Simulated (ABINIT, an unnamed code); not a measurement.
# LiBH4 (F-43m): Bethe-Salpeter spectra with ABINIT, part 2 of 2

How far does the k mesh set the exciton binding of LiBH4 (F-43m)?

ABINIT 10.8.3.22 (patched build) and the unnamed code; PBEsol and many-body steps on it, plane waves. Known limits of the many-body steps: not at the basis limit; coarse k mesh; bindings not settled in the k mesh.

So far. Step 9 (Dielectric constant by perturbation theory): The field response gives a mean ε∞ of 3.03, which the model screening below takes as its input. Step 11 (Empty states on the mesh, 6×6×6 mesh, 23 bands): On this mesh the gap is 6.038 eV.

## 12. Denser, shifted k mesh (6×6×6) (continued)

The ε₂ has structure finer than the step of the table below, so its rows give means over 0.5 eV, whole bins alone (the curve runs from 0 to 15 eV). Peaks (eV: height): BSE 7.90: 21.0; no electron-hole interaction 9.80: 9.51, 11.30: 7.56; Kohn-Sham, no shift 7.40: 9.46, 8.80: 7.58.

Mean over the three Cartesian directions of q; broadening 0.15 eV; transition window only. Limits: finite bands, cutoff and mesh; exciton not shown settled in the k mesh. The ε₂ by photon energy; means over each step:

| photon energy (eV) | BSE | no electron-hole interaction | Kohn-Sham, no shift |
| --- | --- | --- | --- |
| 0.5 | 0.00374 | 0.00200 | 0.00440 |
| 1.0 | 0.00769 | 0.00402 | 0.00898 |
| 1.5 | 0.0119 | 0.00618 | 0.0140 |
| 2.0 | 0.0167 | 0.00851 | 0.0199 |
| 2.5 | 0.0224 | 0.0111 | 0.0269 |
| 3.0 | 0.0293 | 0.0141 | 0.0357 |
| 3.5 | 0.0381 | 0.0176 | 0.0475 |
| 4.0 | 0.0498 | 0.0217 | 0.0642 |
| 4.5 | 0.0662 | 0.0269 | 0.0894 |
| 5.0 | 0.0904 | 0.0334 | 0.132 |
| 5.5 | 0.129 | 0.0421 | 0.221 |
| 6.0 | 0.198 | 0.0540 | 0.557 |
| 6.5 | 0.345 | 0.0712 | 1.93 |
| 7.0 | 0.776 | 0.0981 | 5.09 |
| 7.5 | 3.92 | 0.145 | 7.89 |
| 8.0 | 13.8 | 0.247 | 5.32 |
| 8.5 | 8.48 | 0.706 | 6.24 |
| 9.0 | 4.02 | 2.20 | 6.90 |
| 9.5 | 4.05 | 6.01 | 4.52 |
| 10.0 | 4.80 | 7.39 | 2.94 |
| 10.5 | 2.92 | 5.28 | 2.71 |
| 11.0 | 1.74 | 6.58 | 2.90 |
| 11.5 | 1.50 | 6.60 | 1.72 |
| 12.0 | 1.40 | 4.22 | 0.962 |
| 12.5 | 1.24 | 2.77 | 0.786 |
| 13.0 | 0.845 | 2.79 | 0.629 |
| 13.5 | 0.571 | 2.83 | 0.418 |
| 14.0 | 0.543 | 1.49 | 0.197 |
| 14.5 | 0.477 | 0.930 | 0.133 |

## 13. Empty states on the mesh, 8×8×8 mesh, 23 bands

This step: DFT, PBEsol, plane waves, norm-conserving pseudopotentials.

File run.abi:

```
acell 3*1.0 Angstrom
rprim 
  0.000000000000 2.855319000000 2.855319000000
  2.855319000000 0.000000000000 2.855319000000
  2.855319000000 2.855319000000 -0.000000000000
ntypat 3
znucl 3 5 1
natom 6
typat 1 2 3 3 3 3
xred 
  0.000000000000 0.000000000000 0.000000000000
  0.500000000000 0.500000000000 0.500000000000
  0.376786667500 0.376786667500 0.376786667500
  0.869639997500 0.376786667500 0.376786667500
  0.376786667500 0.376786667500 0.869639997500
  0.376786667500 0.869639997500 0.376786667500
pp_dirpath "pseudos"
pseudos "Li.upf, B.upf, H.upf"
ecut 34
ngkpt 8 8 8
nshiftk 1
shiftk 0.11 0.21 0.31
kptopt 3
chksymbreak 0
iscf -2
irdden 1
istwfk *1
nband 23
nbdbuf 4
tolwfr 1e-09
nstep 60
prtvol 0
indata_prefix "in"
outdata_prefix "out"
tmpdata_prefix "tmp"
```

Started as:

```sh
> abinit run.abi > log
```

This step gave:

```yaml
gap: 6.018 eV
k_of_the_valence_top: 0.0138, 0.0263, 0.0388
k_of_the_conduction_bottom: -0.4862, -0.4737, -0.4612
least_direct_gap: 6.320 eV
k_points_computed: 512
lowest_point_of_the_top_converged_band_above_the_valence_top: 21.43 eV
```

On this mesh the gap is 6.018 eV.

## 14. Denser, shifted k mesh (8×8×8)

This step: Bethe-Salpeter equation on PBEsol with a scissors shift, plane waves, norm-conserving pseudopotentials.

Edit run.abi of step 13 so:

```diff
@@ -24,10 +24,23 @@
 chksymbreak 0
-iscf -2
+istwfk *1
+occopt 1
+irdwfk 1
+optdriver 99
+bs_calctype 1
+mbpt_sciss 2.422 eV
+bs_loband 3
+nband 9
+bs_exchange_term 1
+bs_coulomb_term 21
+bs_coupling 0
+bs_algorithm 2
+bs_freq_mesh 0 15 0.1 eV
+zcut 0.15 eV
+ecuteps 3
+ecutwfn 17
+inclvkb 2
+mdf_epsinf 3.03
 irdden 1
-istwfk *1
-nband 23
-nbdbuf 4
-tolwfr 1e-09
-nstep 60
-prtvol 0
+bs_haydock_niter 300
+bs_haydock_tol -0.02 0
 indata_prefix "in"
```

Started as:

```sh
> abinit run.abi > log
```

This step gave:

- direct gap of the transition levels: 8.742 eV
- transitions in the window: 6144
- Coulomb term of one mesh cell: 0.4684 eV

## 15. First band above the last

Edit run.abi of step 14 so:

```diff
@@ -19,6 +19,6 @@
 ecut 34
-ngkpt 8 8 8
+ngkpt 4 4 4
 nshiftk 1
-shiftk 0.11 0.21 0.31
-kptopt 3
+shiftk 0 0 0
+kptopt 1
 chksymbreak 0
@@ -30,17 +30,14 @@
 mbpt_sciss 2.422 eV
-bs_loband 3
-nband 9
+bs_loband 8
+nband 7
 bs_exchange_term 1
-bs_coulomb_term 21
+bs_coulomb_term 11
 bs_coupling 0
-bs_algorithm 2
-bs_freq_mesh 0 15 0.1 eV
+bs_algorithm 1
+bs_freq_mesh 0 12 0.1 eV
 zcut 0.15 eV
-ecuteps 3
+ecuteps 4
 ecutwfn 17
 inclvkb 2
-mdf_epsinf 3.03
-irdden 1
-bs_haydock_niter 300
-bs_haydock_tol -0.02 0
+irdscr 1
 indata_prefix "in"
```

Started as:

```sh
> abinit run.abi > log
```

The run stopped with an error.

The program's words: Wrong number of transitions: my_hsize= 0

The fault put into this input: a window without a filled band.

## 16. The runs together

| run | mesh | transitions | broadening (eV) | direct gap (eV) | lowest state (eV) | binding (eV) | mesh cell's term (eV) | tallest peak (eV) | height |
| --- | --- | --- | --- | --- | --- | --- | --- | --- | --- |
| excitons | 4×4×4 | 960 | 0.15 | 8.719 | 7.592 | 1.127 | 0.981 | 7.60 | 13.4 |
| triplet (no exchange term) | 4×4×4 | 768 | 0.15 | 8.719 | 7.474 | 1.245 | 0.981 | - | - |
| beyond Tamm-Dancoff | 4×4×4 | 768 | 0.15 | 8.719 | 7.600 | 1.119 | 0.981 | 7.60 | 12.7 |
| RPA with local fields (no direct term) | 4×4×4 | 960 | 0.15 | 8.719 | - | - | - | 9.90 | 10.4 |
| model screening | 4×4×4 | 960 | 0.15 | 8.719 | - | - | 0.937 | 8.30 | 12.4 |
| denser, shifted k mesh (6×6×6) | 6×6×6 | 3240 | 0.15 | 8.759 | - | - | 0.625 | 7.90 | 21.0 |
| denser, shifted k mesh (8×8×8) | 8×8×8 | 6144 | 0.15 | 8.742 | - | - | 0.468 | 8.00 | 20.7 |

## 17. Outcome

* excitons: lowest state 7.592 eV (not settled in the k mesh)
* triplet (no exchange term): lowest state 7.474 eV (not settled in the k mesh)
* beyond Tamm-Dancoff: lowest state 7.600 eV (not settled in the k mesh)
* RPA with local fields (no direct term): tallest peak 9.9 eV
* model screening: tallest peak 8.3 eV
* denser, shifted k mesh (6×6×6): tallest peak 7.9 eV
* denser, shifted k mesh (8×8×8): tallest peak 8.0 eV

What this shows: On the 4×4×4 mesh the lowest exciton lies at 7.592 eV, 1.127 eV below the direct gap; one cell of the mesh carries a screened Coulomb term of 0.98 eV, so this binding is not shown settled. Triplet (no exchange term), against «excitons (4×4×4)»: the lowest state moves by −0.118 eV (keys changed: nband, bs_exchange_term and bs_freq_mesh). Triplets are dark. Beyond Tamm-Dancoff, against «excitons (4×4×4)»: the lowest state moves by +0.008 eV (keys changed: nband, bs_coupling and bs_freq_mesh). RPA with local fields (no direct term), against «excitons (4×4×4)»: the tallest peak goes from 7.60 eV to 9.90 eV (keys changed: bs_coulomb_term, bs_algorithm, bs_haydock_niter and bs_haydock_tol). Model screening, against «excitons (4×4×4)»: the tallest peak goes from 7.60 eV to 8.30 eV (keys changed: bs_coulomb_term, bs_algorithm, irdscr, mdf_epsinf, irdden, bs_haydock_niter and bs_haydock_tol). Denser, shifted k mesh (6×6×6), against «model screening (4×4×4)»: the tallest peak goes from 8.30 eV to 7.90 eV (keys changed: ngkpt, shiftk, kptopt and ecuteps). Denser, shifted k mesh (8×8×8), against «denser, shifted k mesh (6×6×6)»: the tallest peak goes from 7.90 eV to 8.00 eV (keys changed: ngkpt, nband and the band window). For «beyond Tamm-Dancoff» the program prints the energy to 0.01 eV alone, so further digits and smaller shifts mean nothing. A rigid shift treats all transitions alike. In the G0W0 table the openings from the upper filled bands to the empty bands at the same k run from +2.46 to +2.68 eV (median +2.65), where the shift is +2.42 eV, so peaks stand off by such differences. Lines within a few meV of each other can be one level split by numerical noise, or distinct levels. Screening is static and electronic alone, and only transitions inside the band window count. The 4×4×4 mesh is coarse for this cell, which bears on the long-range parts of exchange and screening.

[Paths, hosts, dates, memory and timing lines, banners, echoed tables and standing remarks are left out of the program output.]

[Logs are printed without paths, hosts, clocks, repeated set-up lines and the standing remarks that a program may print on its own settings, such as how far it seeks lower states.]

[Runs of the session that timed out or met a known fault of the program may be left out.]

[Hosts, paths, dates, database ids (printed as entryN), source tags and the programs' standing remarks are cut or masked in the printed files.]

[G0W0 gaps are taken among the corrected bands and points alone; a level outside them can change the order at an edge.]

[Where the unnamed code stands beside ABINIT at settings called matched, ABINIT's density can come from a denser mesh and the files from another edition; pairs whose starting gaps differed by over 0.03 eV were left out, so agreement reads better than it is.]
